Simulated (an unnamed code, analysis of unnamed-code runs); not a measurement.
# monolayer SnSe2 with V_Se-Sb_Sn

Question: what does V_Se-Sb_Sn cost in monolayer SnSe2, which spin state does it take, and where do its states lie against the vacuum level? Model: a cell of 27 host atoms with 1 Se and 1 Sn taken out and 1 Sb put in, with vacuum above and below.

Program: the unnamed code. Level of theory: plane-wave PAW DFT, LDA and PBEsol; supercells relaxed in a periodic cell with vacuum, the primitive cell and the final single points with the Coulomb interaction cut along the normal. Results are calculated unless marked as measured.

**1. The starting structure**

The cell holds 26 atoms: 8 Sn, 17 Se and 1 Sb. Its edges and angles: a = 11.306 Å, b = 11.306 Å, c = 33.000 Å, α = 90.0°, β = 90.0°, γ = 120.0°. It derives from SnSe2 (SnSe2 monolayer (from P-3m1)), repeated 3×3×1. Vacuum lies along c. Nearest the centre at fractional (0.667, 0.500, 0.477): Sb21 at 1.33 Å, Sn10 at 2.98 Å, Sn13 at 2.98 Å, Se23 at 2.99 Å, Se26 at 2.99 Å, Se22 at 3.01 Å, Se25 at 3.01 Å, Sn18 at 4.00 Å.

Coordinates:

```xyz
26
Lattice="11.3062 0.0000 0.0000 -5.6531 9.7914 0.0000 0.0000 0.0000 33.0000" Properties=species:S:1:pos:R:3
Sn    0.0000    2.1759   16.5000
Se    0.0000    0.0000   18.0783
Se    1.8844    1.0879   14.9217
Sn   -1.8844    5.4397   16.5000
Se   -1.8844    3.2638   18.0783
Se    0.0000    4.3518   14.9217
Sn   -3.7687    8.7035   16.5000
Se   -3.7687    6.5276   18.0783
Se   -1.8844    7.6156   14.9217
Sn    3.7687    2.1759   16.5000
Se    3.7687    0.0000   18.0783
Se    5.6531    1.0879   14.9217
Sn    1.8844    5.4397   16.5000
Se    1.8844    3.2638   18.0783
Sn    0.0000    8.7035   16.5000
Se    0.0000    6.5276   18.0783
Se    1.8844    7.6156   14.9217
Sn    7.5375    2.1759   16.5000
Se    7.5375    0.0000   18.0783
Se    9.4218    1.0879   14.9217
Sb    5.6531    5.4397   16.5000
Se    5.6531    3.2638   18.0783
Se    7.5375    4.3518   14.9217
Sn    3.7687    8.7035   16.5000
Se    3.7687    6.5276   18.0783
Se    5.6531    7.6156   14.9217
```

The cell's shortest repeat is 11.3 Å.

**2. The perfect sheet**

One layer is cut from the bulk crystal and relaxed, atoms and in-plane cell, with the Coulomb interaction cut along the normal so that the layer doesn't feel its images.

cell/input.yaml

```yaml
crystal:
  lattice:
    - [3.811, 0.0, 0.0]
    - [-1.9055, 3.300423, 0.0]
    - [0.0, 0.0, 27.055728]
  atoms:
    - { symbol: Sn, position: [0.3333333, 0.6666667, 0.5] }
    - { symbol: Se, position: [0.0, 0.0, 0.556471] }
    - { symbol: Se, position: [0.6666667, 0.3333333, 0.443529] }
  periodic: [true, true, false]
basis:
  ecutwfc: 420
  xc_grid: 2
hamiltonian:
  xc: lda
  pseudopotentials: { kind: paw, paw: { folder: soft_1 }, xc_functional: pbe }
kpoints:
  mp_grid: { grid: [10, 10, 1] }
scf:
  occupations: { method: fermi_dirac, width: 0.02 }
  max_iter: 100
relax:
  f_tol: 0.005
  max_steps: 60
  cell: {}
output:
  forces: true
checkpoint:
  write: "../cell.run"
  compress: false
  write_wavefunctions: false
  write_every: 100000
```

On the command line:

```console
$ dft run input.yaml --threads 32 --pin off --max-ram 84787MiB --backend cuda --events-out ev --progress --plain --runs-dir out --max-vram 78GiB
```

Numbers of over 12 decimals in the logs are rounded to 6 here.

Log:

```text
Warning: crystal.periodic: the lattice vector that does not repeat stood 0.000° off the slab's normal, 27.056 Å along it as the deck builds it. The run solves the slab on a vector along the normal, 29 [...]
crystal.periodic: the lattice vector that does not repeat stood 0.000° off the slab's normal, 27.056 Å along it as the deck builds it. The run solves the slab on a vector along the normal, 29.911 Å lo [...]
Engine: dft, aarch64-unknown-linux-gnu
[...]
Pseudopotential: Sn, paw, valence charge 14, recommended cutoff 420 eV (normal), soft_1/Sn.paw
Pseudopotential: Se, paw, valence charge 16, recommended cutoff 420 eV (normal), soft_1/Se.paw
Functional definition: SPW92
[...]
Crystal: 3 atoms, lattice volume = 376.224 Å³
Basis set: ecut = 420 eV, 7335 PW (Γ), exchange–correlation on 54×54×400 points (8 copies of the dense FFT grid, shifted against one another)
Bands: 28, of which v1, the nominal top of the filled ones, is band 23 counted from 1 (22 counted from 0)
[...]
Space group: P-3m1 (ITA 164), of the structure as read, at distance tolerance 7.2e-5 Å
k-points: 14 of 100
[...]
SCF converged after 5 iterations
Free energy (F): -16646.938537 eV
[...]
Fermi energy:    -5.769975 eV
--- Per-component energies (eV) ---
[...]
--- Forces (eV/Å), atoms counted from 1 ---
[...]
--- 2D stress c σ (N/m, compression-positive) ---
[...]
P = ½ c Tr σ = 0.0016 N/m
--- Band table (eV; the first three rows and the last of 14) ---
[...]
the weakly bound empty levels are not read free of the cell's end (no_gap_told)
--- Relaxed structure (5 steps of the walk, 4 accepted, 1 SCFs on fresh bases) ---
[...]
```

Elapsed: 3.9 s, on 1 × NVIDIA GB200 with 32 threads of Arm Neoverse V2, shared host; peak memory 1.2 GiB.

The in-plane vectors went from 3.811 and 3.811 Å, as in the bulk, to 3.769 and 3.769 Å; the layer is 3.16 Å thick between its outer atoms.

**3. Does the sheet stay flat and symmetric?**

The defect-free supercell is relaxed from atoms displaced by 0.08 Å at random. A buckling or a charge-density wave of the sheet itself would otherwise be counted to the defect.

pristine.relax/input.yaml

```yaml
crystal:
  lattice:
    - [11.3061837759, 0.0, 0.0]
    - [-5.653091888, 9.7914423698, 0.0]
    - [0.0, 0.0, 15.0]
  atoms:
    - { symbol: Sn, position: [0.1111111111, 0.2222222222, 0.5] }
    - { symbol: Se, position: [0.0, 0.0, 0.6052186342] }
    - { symbol: Se, position: [0.2222222222, 0.1111111111, 0.3947813658] }
    - { symbol: Sn, position: [0.1111111111, 0.5555555556, 0.5] }
[... 17 atom lines left out ...]
    - { symbol: Sn, position: [0.7777777778, 0.5555555556, 0.5] }
    - { symbol: Se, position: [0.6666666667, 0.3333333333, 0.6052186342] }
    - { symbol: Se, position: [0.8888888889, 0.4444444444, 0.3947813658] }
    - { symbol: Sn, position: [0.7777777778, 0.8888888889, 0.5] }
    - { symbol: Se, position: [0.6666666667, 0.6666666667, 0.6052186342] }
    - { symbol: Se, position: [0.8888888889, 0.7777777778, 0.3947813658] }
basis:
  ecutwfc: 420
  xc_grid: 2
hamiltonian:
  xc: lda
  pseudopotentials: { kind: paw, paw: { folder: soft_1 }, xc_functional: pbe }
kpoints:
  mp_grid: { grid: [2, 2, 1] }
scf:
  occupations: { method: fermi_dirac, width: 0.01 }
  max_iter: 100
output:
  forces: true
relax:
  f_tol: 0.015
  max_steps: 100
  random_displacement: { amplitude: 0.08, seed: 1411 }
```

Log:

```text
[...]
Crystal: 27 atoms, lattice volume = 1660.558 Å³
Basis set: ecut = 420 eV, 32409 PW (Γ), exchange–correlation on 160×160×216 points (8 copies of the dense FFT grid, shifted against one another)
Bands: 249, of which v1, the nominal top of the filled ones, is band 207 counted from 1 (206 counted from 0)
[...]
k-points: 4
[...]
SCF iter   1: F=—  HF=-149824.746272 eV  |F-HF|=—  |Δ(HF+E_count)|=         —  Δρ=1.93e-2  dr2=9.21e0  ethr=2.22e-3  ⟨swp⟩=4.2  Hψ=5662  notcnv=0
[...]
SCF iter   2: F=—  HF=-149822.008135 eV  |F-HF|=—  |Δ(HF+E_count)|=   1.75e-1  Δρ=2.97e-3  dr2=3.47e-1  ethr=2.32e-4  ⟨swp⟩=3.0  Hψ=1160  notcnv=0  defer=132
[...]
SCF iter   7: F=-149821.940755 eV  HF=-149821.940754 eV  |F-HF|=1.01e-6  |Δ(HF+E_count)|=   6.86e-6  Δρ=5.76e-5  dr2=2.64e-5  ethr=2.33e-8  ⟨swp⟩=3.0  Hψ=3119  notcnv=0
[...]
SCF 5 converged in 6 iterations: F = -149822.310589 eV  dr2 = 7.26e-8
relax step   5: F+E_penalty+E_count = -149822.31058883 eV  Δ(F+E_penalty+E_count) = -4.669e-4 eV  max|allowed force component| = 8.792e-4 eV/Å  Δτ_max = 0.0097 Å  (6 SCF iters, accepted)
SCF converged after 6 iterations
Free energy (F): -149822.310589 eV
[...]
Fermi energy:    -0.054778 eV
[...]
--- Forces (eV/Å), atoms counted from 1 ---
[...]
--- Relaxed structure (5 steps of the walk, 5 accepted, 0 SCFs on fresh bases) ---
[...]
```

The job ended after 4 s (1 × NVIDIA GB200 with 32 threads; peak memory 1.3 GiB).

At a 2×2×1 Γ-centred mesh the symmetric supercell lies within 6 meV an atom of the primitive cell's dense mesh.

It returns to the energy of the symmetric cell, so the symmetric sheet is kept as the host.

**4. Band edges against the vacuum level**

With the interaction cut along the normal, the potential far from the sheet is the zero of energy, so band edges and defect states of different cells share one scale, as long as a cell has no dipole along the normal.

host/input.yaml

```yaml
crystal:
  lattice:
    - [3.7687279253, 0.0, 0.0]
    - [-1.8843639627, 3.2638141233, 0.0]
    - [0.0, 0.0, 33.0]
  atoms:
    - { symbol: Sn, position: [0.3333333333, 0.6666666667, 0.5] }
    - { symbol: Se, position: [0.0, 0.0, 0.5478266519] }
    - { symbol: Se, position: [0.6666666667, 0.3333333333, 0.4521733481] }
  periodic: [true, true, false]
basis:
  ecutwfc: 420
  xc_grid: 2
hamiltonian:
  xc: lda
  pseudopotentials: { kind: paw, paw: { folder: soft_1 }, xc_functional: pbe }
kpoints:
  mp_grid: { grid: [6, 6, 1] }
  band_path: { path: [VBM, CBM], npoints: 1 }
scf:
  occupations: { method: fixed }
  max_iter: 100
output:
  forces: true
  eigenvalues: true
  write_potential: true
  volumetric_format: npy
```

Log:

```text
[...]
Crystal: 3 atoms, lattice volume = 405.914 Å³
Basis set: ecut = 420 eV, 7995 PW (Γ), exchange–correlation on 54×54×450 points (8 copies of the dense FFT grid, shifted against one another)
Bands: 28, of which v1, the nominal top of the filled ones, is band 23 counted from 1 (22 counted from 0)
[...]
k-points: 7 of 36
[...]
SCF iter   1: F=—  HF=-16647.263845 eV  |F-HF|=—  |Δ(HF+E_count)|=         —  Δρ=1.29e-2  dr2=9.88e-1  ethr=2.15e-3  ⟨swp⟩=1.4  Hψ=1113  notcnv=0  defer=18
[...]
SCF iter   2: F=—  HF=-16646.952258 eV  |F-HF|=—  |Δ(HF+E_count)|=   3.12e-1  Δρ=5.10e-3  dr2=1.22e-1  ethr=2.15e-3  ⟨swp⟩=4.3  Hψ=358  notcnv=0  defer=20
[...]
SCF iter   7: F=—  HF=-16646.923398 eV  |F-HF|=—  |Δ(HF+E_count)|=   2.43e-6  Δρ=9.42e-6  dr2=1.23e-7  ethr=1.50e-8  ⟨swp⟩=3.1  Hψ=353  notcnv=0  defer=20
SCF iter   8: F=-16646.923398 eV  HF=-16646.923398 eV  |F-HF|=6.75e-8  |Δ(HF+E_count)|=   8.41e-8  Δρ=2.04e-6  dr2=1.83e-8  ethr=2.17e-10  ⟨swp⟩=31.4  Hψ=2661  notcnv=0
SCF 1 converged in 8 iterations: F = -16646.923398 eV  dr2 = 1.83e-8
[...]
SCF converged after 8 iterations
Free energy (F): -16646.923398 eV
[...]
Fermi energy:    -6.126185 eV
[...]
--- Forces (eV/Å), atoms counted from 1 ---
[...]
--- Band table (eV; the first three rows and the last of 7) ---
[...]
```

Run time: 2.4 s. Hardware: 1 × NVIDIA GB200 with 32 threads; peak memory 1.3 GiB.

No search for the edges ended, so they are those of this mesh alone, and the true gap can be smaller. The valence top lies 6.13 eV and the conduction bottom 5.43 eV below the vacuum level: a gap of 0.70 eV.

(Part 1 of 2 ends here.)

[Logs are printed without paths, hosts, clocks, repeated set-up lines and the standing remarks that a program may print on its own settings, such as how far it seeks lower states.]

[Hosts, paths, dates, database ids (printed as entryN), source tags and the programs' standing remarks are cut or masked in the printed files.]

[Maps of the electrostatic potential energy from the unnamed code leave out the sawtooth potential of an applied field or a dipole correction, so their vacuum need not be flat.]
